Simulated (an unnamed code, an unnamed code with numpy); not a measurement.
# BN: the band gap under zero-point and thermal motion, part 3 of 3

Wanted: the zero-point renormalisation and temperature dependence of the gap of BN.

unnamed code; DFT LDA, scalar-relativistic, plane waves, PAW.

So far, gap on the ground-state mesh (eV): step 2 (the cell as tabulated) 4.35; step 3 (curvature at the band edges) 4.35; step 6 (frozen phonon, amplitude 0.12864 amu½ Å) 3.88; step 9 (phonons) 4.35; step 14 (another volume, V/V0 0.985) 4.37.

## Step 16: Phonons, V/V0 0.985

input.yaml reads:

```yaml
crystal:
  lattice:
    - [0.0, 1.8038902884, 1.8038902884]
    - [1.8038902884, 0.0, 1.8038902884]
    - [1.8038902884, 1.8038902884, 0.0]
  atoms:
    - { symbol: B, position: [0.0, 0.0, 0.0] }
    - { symbol: "N", position: [0.25, 0.25, 0.25] }
kpoints:
  mp_grid: { grid: [12, 12, 12] }
hamiltonian:
  xc: lda
scf:
  occupations: { method: fixed }
output:
  eigenvalues: true
phonons:
  method: dfpt
  qmesh: [3, 3, 3]
  temperatures: { t_max: 1000, t_step: 50 }
  qpath:
    path:
      - [[0.0, 0.0, 0.0], [-0.5, -0.5, 0.0], [-0.375, -0.375, 0.25]]
      - [[-0.375, 0.0, 0.375], [0.0, 0.0, 0.0], [0.0, 0.0, 0.5], [-0.5, -0.25, 0.25], [-0.5, -0.5, 0.0]]
    npoints: 10
```

Started as:

```bash
$ dft run input.yaml --threads 8 --pin off --max-ram 16384MiB --backend cpu --events-out ev --progress --plain --runs-dir out
```

Wall time 16 s (8 threads of Intel Xeon at 2.70GHz, shared host); peak memory 0.59 GiB.

LO-TO term included. Phonon branches along the path, in cm⁻¹:

```
    point  branch 1  branch 2  branch 3  branch 4  branch 5  branch 6
        Γ         0         0         0      1038      1038      1270
  halfway       462       462       640       991       991      1245
        X       726       726       873       873      1020      1134
  halfway       713       767       875       880      1008      1112
        U       673       863       868       900       960      1075
jump to K       673       863       868       900       960      1075
  halfway       397       515       674       998      1018      1200
        Γ         0         0         0      1038      1038      1270
  halfway       341       341       623      1011      1011      1235
        L       502       502       956       967       967      1130
  halfway       594       690       934       935      1003      1063
        W       774       775       878       973       981       988
  halfway       748       753       875       894      1002      1088
        X       726       726       873       873      1020      1134
```

On this path the spectrum ends at 1270 cm⁻¹ (at Γ). No branch goes imaginary on this path.

## Step 17: Another volume, V/V0 1.015

input.yaml, the sections that differ from step 16:

```yaml
crystal:
  lattice:
    - [0.0, 1.8220210539, 1.8220210539]
    - [1.8220210539, 0.0, 1.8220210539]
    - [1.8220210539, 1.8220210539, 0.0]
  atoms:
    - { symbol: B, position: [0.0, 0.0, 0.0] }
    - { symbol: "N", position: [0.25, 0.25, 0.25] }
output:
  forces: true
  stress: true
  eigenvalues: true
# kpoints, hamiltonian, scf: as in step 16
# phonons: removed
```

Run time: 0.57 s. Hardware: 8 threads; peak memory 0.29 GiB.

Numbers from this step:

```
free energy                         : -526.4299 eV
pressure                            : -19.25 GPa
energy per atom                     : -263.2150 eV
volume per atom                     : 6.049 Å³/atom
gap on the ground-state mesh        : 4.331 eV
direct gap on the ground-state mesh : 8.583 eV
```

Between step 14 and this run (V/V0 1.015) the value for the gap on the ground-state mesh moves from 4.37 eV to 4.33 eV.

## Step 18: Band edges at this volume, V/V0 1.015

input.yaml, the sections that differ from step 17:

```yaml
scf:
  occupations: { method: gaussian, width: 0.01 }
  n_extra_bands: 8
output:
  eigenvalues: true
  eigenstates: { kpoints: [[0.0, 0.0, 0.0], [0.0, 0.5, 0.5]] }
checkpoint:
  read: start.run
  write: ck
  compress: false
  write_wavefunctions: false
  write_every: 100000
# crystal, kpoints, hamiltonian: as in step 17
```

Wall time 0.71 s (8 threads); peak memory 0.3 GiB; 2 s of CPU time.

This step gave:

```yaml
direct_gap_on_the_ground_state_mesh: 8.584 eV
```

## Step 19: Phonons, V/V0 1.015

input.yaml, the sections that differ from step 18:

```yaml
scf:
  occupations: { method: fixed }
output:
  eigenvalues: true
phonons:
  method: dfpt
  qmesh: [3, 3, 3]
  temperatures: { t_max: 1000, t_step: 50 }
  qpath:
    path:
      - [[0.0, 0.0, 0.0], [-0.5, -0.5, 0.0], [-0.375, -0.375, 0.25]]
      - [[-0.375, 0.0, 0.375], [0.0, 0.0, 0.0], [0.0, 0.0, 0.5], [-0.5, -0.25, 0.25], [-0.5, -0.5, 0.0]]
    npoints: 10
# crystal, kpoints, hamiltonian: as in step 18
# checkpoint: removed
```

Wall time 15 s (8 threads); peak memory 0.59 GiB; 76 s of CPU time.

## Step 20: Thermal expansion and the gap

Mode Grüneisen parameters and the bulk modulus give the expansion, and the volume potential turns it into a shift of the gap.

This step: DFT LDA, scalar-relativistic, plane waves, PAW (unnamed code with numpy post-processing).

This step gave:

| Property | Result |
| --- | --- |
| bulk modulus | 349.1 GPa |
| mean Grüneisen | 1.013 |
| volume deformation potential of the gap | -1.23 eV |

Modes matched by rank; isotropic. Lattice part, by row:

| T (K) | dV/V from the static cell (%) | volume expansion (1e-6/K) | gap shift (meV) |
| --- | --- | --- | --- |
| 0 | 1.273 | - | -15.7 |
| 100 | 1.273 | 0.214 | -15.7 |
| 200 | 1.283 | 2.16 | -15.8 |
| 300 | 1.323 | 5.91 | -16.3 |
| 400 | 1.4 | 9.47 | -17.2 |
| 600 | 1.641 | 14 | -20.2 |
| 800 | 1.947 | 16.4 | -23.9 |

## Step 21: Outcome

| Quantity | Value |
| --- | --- |
| zero-point shift from zone-centre modes alone | -30 meV |
| gap shift at 0 K, 3×3×3 cells (54 atoms) | -237 meV ± 7 |
| gap shift at 300 K, 3×3×3 cells (54 atoms) | -243 meV ± 7 |
| gap shift at 600 K, 3×3×3 cells (54 atoms) | -288 meV ± 9 |
| shift by zero-point expansion | -16 meV |
| further shift by expansion from 0 to 300 K | -1 meV |

**Reading.** Zero-point motion shifts the gap of BN by about -237 meV in a supercell of 54 atoms. From 0 to 600 K the vibrations narrow the gap by 51 meV at fixed cell. The crystal is polar: long-wave LO modes that the supercell lacks would add about -140 meV at 0 K by a Fröhlich model. The method is adiabatic and samples the harmonic distribution with a few configurations. The expansion comes from force constants on a 3×3×3 mesh. Among zone-centre modes the one at 1019 cm⁻¹ moves the gap most. Zone-centre modes alone weigh one wavevector as if it stood for the whole zone. The cell is held at the given size, where this functional leaves a pressure of -14.2 GPa; gaps, masses and elastic constants belong to that cell. Without spin–orbit coupling the valence top is threefold; the coupling would split off one band and change the heavy-hole masses.

Comparison with the measured values:

| quantity | measured | LDA, the unnamed code with numpy | LDA |
| --- | --- | --- | --- |
| bulk modulus (GPa) | 395 | 349 (-11.6 %) | - |
| Raman mode, TO mode at zone centre (cm⁻¹) | 1053.93 | - | 1019 (-3.4 %) |

Measured values from arxiv:cond-mat/0702656 (2007).

How well it matches: The bulk modulus is off by -11.6 %: fair agreement. The Raman mode is off by -3.4 %: fair agreement. The grades are ours: good and fair within 5 and 12 % for the bulk modulus and 3 and 7 % for the Raman mode. Zero-point motion and thermal motion (measured at up to 300 K) are not in the computed bulk modulus and Raman mode. No cell relaxation is part of this session.

[Launcher and loader lines and one remark on files are left out of these logs.]

[Logs are printed without paths, hosts, clocks, repeated set-up lines and the standing remarks that a program may print on its own settings, such as how far it seeks lower states.]

[Hosts, paths, dates, database ids (printed as entryN), source tags and the programs' standing remarks are cut or masked in the printed files.]
